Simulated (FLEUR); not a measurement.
## GdTe: one coupling from two orders, and a test

Aim: get Heisenberg couplings of GdTe from the energies of collinear orders, with pencil and paper, and test them on an order left out of the fit.

Main program and level: FLEUR MaX-R8.1; LDA (VWN) with U = 6.7 eV, J = 0.7 eV on Gd f; all-electron FLAPW, Dirac cores, scalar-relativistic bands.

### 1. Set-up

It takes space group Fm-3m (No. 225, cubic). Conventional cell: a = 6.226 Å, b = 6.226 Å, c = 6.226 Å, α = 90.00°, β = 90.00°, γ = 90.00°. Nearest to Gd lie 6 Te at 3.11 Å. Te has 6 Gd at 3.11 Å nearest. Farther neighbours and most contacts between anions are not listed.

As a file:

```cif
data_structure
_symmetry_space_group_name_H-M 'Fm-3m'
_symmetry_Int_Tables_number 225
_cell_length_a 6.2259
_cell_length_b 6.2259
_cell_length_c 6.2259
_cell_angle_alpha 90.000
_cell_angle_beta 90.000
_cell_angle_gamma 90.000
_cell_volume 241.32
loop_
_atom_site_label
_atom_site_type_symbol
_atom_site_symmetry_multiplicity
_atom_site_Wyckoff_symbol
_atom_site_fract_x
_atom_site_fract_y
_atom_site_fract_z
_atom_site_occupancy
Gd1 Gd 4 a 0.00000 0.00000 0.00000 1
Te1 Te 4 b 0.50000 0.00000 0.00000 1
```

The cell comes from a database of computed structures and need not be the stable phase.

### 2. The parallel order

All energies count from this run. A Hubbard U acts on the open shell, since semilocal functionals spread its electrons too much.

The file n_mmp_mat seeds the f occupations with whole cubic orbitals by Hund's first rule, so that the U acts from the first pass. inpgen writes inp.xml from crystal.txt; cutoffs, mixing, functional, smearing and local orbitals are then set in the file. The k list default-1 (kpts.xml, not shown) is a Γ-centred 6×6×6 mesh; where the ranks do not divide the number of points, some are split in two of half the weight.

inp.xml reads:

```
<?xml version="1.0" encoding="UTF-8" standalone="no"?>
<fleurInput fleurInputVersion="0.39">
   <comment>
      GdTe
   </comment>
   <calculationSetup>
      <cutoffs Kmax="3.6" Gmax="10.8" GmaxXC="10.8" numbands="0"/>
      <scfLoop itmax="130" minDistance="0.0001" maxIterBroyd="15" imix="Anderson" alpha="0.05" precondParam="0.0" spinf="2.0" sdNocoIR="T"/>
      <coreElectrons ctail="T" frcor="F" kcrel="0" coretail_lmax="0"/>
      <xcFunctional name="vwn" relativisticCorrections="F"/>
      <magnetism jspins="2"/>
      <soc l_soc="F" theta="0.0" phi="0.0" spav="F"/>
      <expertModes spex="0" secvar="F"/>
      <geometryOptimization l_f="F" forcealpha="1.0" forcemix="BFGS" epsdisp="0.00001" epsforce="0.00001"/>
      <ldaU l_linMix="F" mixParam="0.05" spinf="1.0"/>
   </calculationSetup>
   <cell>
      <bzIntegration valenceElectrons="34.0" mode="hist" fermiSmearingEnergy="0.00293995">
         <kPointListSelection listName="default-1"/>
         <xi:include xmlns:xi="http://www.w3.org/2001/XInclude" href="kpts.xml"> </xi:include>
      </bzIntegration>
      <xi:include xmlns:xi="http://www.w3.org/2001/XInclude" href="sym.xml"> </xi:include>
      <bulkLattice scale="1.0">
         <bravaisMatrix>
            <row-1>    0.0000000000000000     5.8825827481224611     5.8825827481224611</row-1>
            <row-2>    5.8825827481224611     0.0000000000000000     5.8825827481224611</row-2>
            <row-3>    5.8825827481224611     5.8825827481224611     0.0000000000000000</row-3>
         </bravaisMatrix>
      </bulkLattice>
   </cell>
   <atomSpecies>
      <species name="Gadolinium7.000" element="Gd" atomicNumber="64">
         <mtSphere radius="2.8" gridPoints="925" logIncrement="0.014"/>
         <atomicCutoffs lmax="10" lnonsphr="8"/>
         <electronConfig flipSpins="F">
            <coreConfig>(1s1/2) (2s1/2) (2p1/2) (2p3/2) (3s1/2) (3p1/2) (3p3/2) (4s1/2) (3d3/2) (3d5/2) (4p1/2) (4p3/2) (4d3/2) (4d5/2)</coreConfig>
            <valenceConfig>(5s1/2) (5p1/2) (5p3/2) (6s1/2) (4f5/2) (4f7/2) (5d3/2) (5d5/2)</valenceConfig>
            <stateOccupation state="(4f5/2)" spinUp="2.5" spinDown="0.5"/>
            <stateOccupation state="(4f7/2)" spinUp="4.0" spinDown="0.0"/>
            <stateOccupation state="(5d3/2)" spinUp="0.4" spinDown="0.0"/>
            <stateOccupation state="(5d5/2)" spinUp="0.6" spinDown="0.0"/>
         </electronConfig>
         <energyParameters s="6" p="6" d="5" f="4"/>
         <ldaU l="3" U="6.7" J="0.7" l_amf="F"/>
         <lo type="SCLO" l="0" n="5" eDeriv="0"/>
         <lo type="SCLO" l="1" n="5" eDeriv="0"/>
      </species>
      <species name="Tellurium (Te)" element="Te" atomicNumber="52">
         <mtSphere radius="2.8" gridPoints="925" logIncrement="0.014"/>
         <atomicCutoffs lmax="10" lnonsphr="8"/>
         <electronConfig flipSpins="F">
            <coreConfig>(1s1/2) (2s1/2) (2p1/2) (2p3/2) (3s1/2) (3p1/2) (3p3/2) (4s1/2) (3d3/2) (3d5/2) (4p1/2) (4p3/2)</coreConfig>
            <valenceConfig>(5s1/2) (4d3/2) (4d5/2) (5p1/2) (5p3/2)</valenceConfig>
            <stateOccupation state="(5p1/2)" spinUp="0.666667" spinDown="0.666667"/>
            <stateOccupation state="(5p3/2)" spinUp="1.333333" spinDown="1.333333"/>
         </electronConfig>
         <energyParameters s="5" p="5" d="5" f="4"/>
         <lo type="SCLO" l="2" n="4" eDeriv="0"/>
      </species>
   </atomSpecies>
   <atomGroups>
      <atomGroup species="Gadolinium7.000">
         <relPos label="                   1">.0000000000 .0000000000 .0000000000</relPos>
         <force calculate="T" relaxXYZ="TTT"/>
      </atomGroup>
      <atomGroup species="Tellurium (Te)">
         <relPos label="                   2">1.000/2.000 1.000/2.000 1.000/2.000</relPos>
         <force calculate="T" relaxXYZ="TTT"/>
      </atomGroup>
   </atomGroups>
   <output dos="F" band="F" slice="F">
      <bandDOS minEnergy="-.5*Htr" maxEnergy="0.5*Htr" sigma="0.015" storeEVData="T"/>
      <plotting iplot="0" polar="F">
         <plot TwoD="T" vec1="  1.0  0.0  0.0" vec2="  0.0  1.0  0.0" vec3="  0.0  0.0  1.0" zero="  0.0  0.0  0.0" file="plot"/>
      </plotting>
      <moessbauerParams electricFieldGradient="F" isomerShift="F" coreHyperfine="F" valenceHyperfine="F"/>
   </output>
</fleurInput>
```

crystal.txt reads:

```
GdTe
&input film=F cartesian=F /
0.00000000000  3.11292873160  3.11292873160
3.11292873160  0.00000000000  3.11292873160
3.11292873160  3.11292873160  0.00000000000
1.8897261246
1.0 1.0 1.0

2
64 0.00000000000  0.00000000000  0.00000000000 : 7.000
52 0.50000000000  0.50000000000  0.50000000000

&kpt div1=6 div2=6 div3=6 gamma=T /
```

Launch:

```bash
> OMP_NUM_THREADS=1 inpgen -f crystal.txt > inpgen.log  # inp.xml is then edited as shown
> OMP_NUM_THREADS=1 mpirun -n 4 fleur_MPI > fleur.log
```

The log of the run:

```text
Welcome to FLEUR        (www.flapw.de)
      MaX-Release 8.1          (www.max-centre.eu)

 ========== k-point set info ==========
 Selected k-point list: default-1
 k-point list type: mesh
 6 x 6 x 6
 Number of k points: 16

 [... set-up left out ...]
 Iteration:     1   Distance:      20.17301515 me/bohr^3
 Iteration:     2   Distance:      19.25134044 me/bohr^3
 Iteration:     3   Distance:       3.03009685 me/bohr^3
 Iteration:     4   Distance:       0.97244835 me/bohr^3
 Iteration:     5   Distance:       0.52787352 me/bohr^3
[...]
[... left out ...]
            <freeEnergy value="-18064.4392815087"/>
            <extrapolationTo0K value="-18064.4388475097"/>
         </totalEnergy>
         [... left out ...]
         <ldaUDensityMatrixConvergence>
            <distance spin="1" distance="0.000000"/>
            <distance spin="2" distance="0.000000"/>
         </ldaUDensityMatrixConvergence>
         <densityConvergence units="me/bohr^3">
            <chargeDensity spin="1" distance="0.0000596699"/>
            <chargeDensity spin="2" distance="0.0000574274"/>
            <overallChargeDensity distance="0.0000808145"/>
            <spinDensity distance="0.0000847693"/>
         </densityConvergence>
      </iteration>
```

Elapsed: 8.2 s, on 4 MPI ranks of Intel Xeon 6975P-C (Granite Rapids), shared host; peak memory 0.26 GiB; 32 s of CPU time.

Spin moment in the muffin-tin sphere by atom:

| atom | spin moment in the muffin-tin sphere (μB) |
| --- | --- |
| Gd1 | 7.16 |
| Te2 | -0.03 |

This step gave:

* free energy: -491558.4346 eV
* program's band gap on this mesh (in a metal only a level spacing): 0.008061 eV
* magnetization: 7.251 μB
* final state: ferromagnetic

After 14 cycles the largest moment stands at 7.16 μB.

### 3. The orders used for the fit

The other orders were run with the same settings, on meshes that hold the same points. Free energies are divided by the number of Gd atoms; q is in fractions of the reciprocal vectors of the first run's cell.

| order | atoms | mesh | free energy (eV) | eV per Gd | largest moment (μB) |
| --- | --- | --- | --- | --- | --- |
| F + | 2 | 6×6×6 | -491558.4346 | -491558.4346 | 7.16 |
| AF q=(0,0,1/2) +- | 4 | 6×6×3 | -983116.9143 | -491558.4572 | 7.21 |

### 4. Counting neighbours

With E = −Σ J e_i·e_j over ordered pairs of unit vectors, turning a neighbour from parallel to opposed costs 2J a Gd atom. So an order lies 2 Σ n J over the parallel one, n being the opposed neighbours in each shell.

```csv
shell,distance (Å),neighbours,"opposed in AF q=(0,0,1/2) +-","opposed in AF q=(0,1/2,1/2) +-"
J1,4.40,12,6,8
J2,6.23,6,6,0
```

Only J1 is kept.

### 5. Solving

```
2 × 6 × J1 = -22.6 meV    (AF q=(0,0,1/2) +-)
J1 = -1.88 meV
```

### 6. The test

The couplings now give the orders that were left out:

```
2 × 8 × (-1.88) = -30.1 meV    (AF q=(0,1/2,1/2) +-)
```

The runs themselves:

```csv
order,atoms,mesh,free energy (eV),eV per Gd,largest moment (μB),over the parallel order (meV),foretold (meV)
"AF q=(0,1/2,1/2) +-",4,6×3×6,-983116.8693,-491558.4346,7.14,-0.0,-30.1
```

### 7. One more shell

One try is to add the next shell, though changing moments can also cause the miss. Both differences then fix both couplings, and no order is left for a test.

```
2 × 6 × J1 + 2 × 6 × J2 = -22.6 meV    (AF q=(0,0,1/2) +-)
2 × 8 × J1 = -0.0 meV    (AF q=(0,1/2,1/2) +-)
J1 = +0.00 meV
J2 = -1.88 meV
```

### 8. Mean-field temperature

```
gain of AF q=(0,0,1/2) +- over disorder = (12 − 2 × 6) × (+0.00) + (6 − 2 × 6) × (-1.88) = 11.3 meV
T = 2 × 11.3 / (3 × 0.08617) = 87 K
```

### 9. Outcome

```json
{"effective coupling of the reversed pairs, counted on J1 (Gd–Gd at 4.40 Å)": "-1.88 meV", "largest miss on the orders left out": "30 meV", "J1 with two shells": "0 meV", "J2 with two shells": "-1.88 meV", "mean-field ordering temperature": "87 K"}
```

In words: The model misses the order left out by 30 meV, 133 % of the largest distance from the parallel order, so it fails: these couplings alone don't describe the crystal. With the next shell added the couplings are J1 = +0.00 and J2 = -1.88 meV, untested. The largest moments of the orders differ by 0.94 % of the greatest. One difference fixes one number: it sums all reversed shells and need not be the coupling of the nearest one, even in sign. Mean field overstates the temperature of the model, and classical spins understate it for small quantum spins, by up to the factor (S+1)/S. The f shell is half filled, so the spin-only picture is fair.

[Logs and program files are shortened in this print: banners, set-up blocks, solver, clock and traceback lines can be left out without a mark of their own.]

[Logs are printed without paths, hosts, clocks, repeated set-up lines and the standing remarks that a program may print on its own settings, such as how far it seeks lower states.]

[Hosts, paths, dates, database ids (printed as entryN), source tags and the programs' standing remarks are cut or masked in the printed files.]

[Where a cell is said to come from a database of computed structures, the database is the Materials Project.]
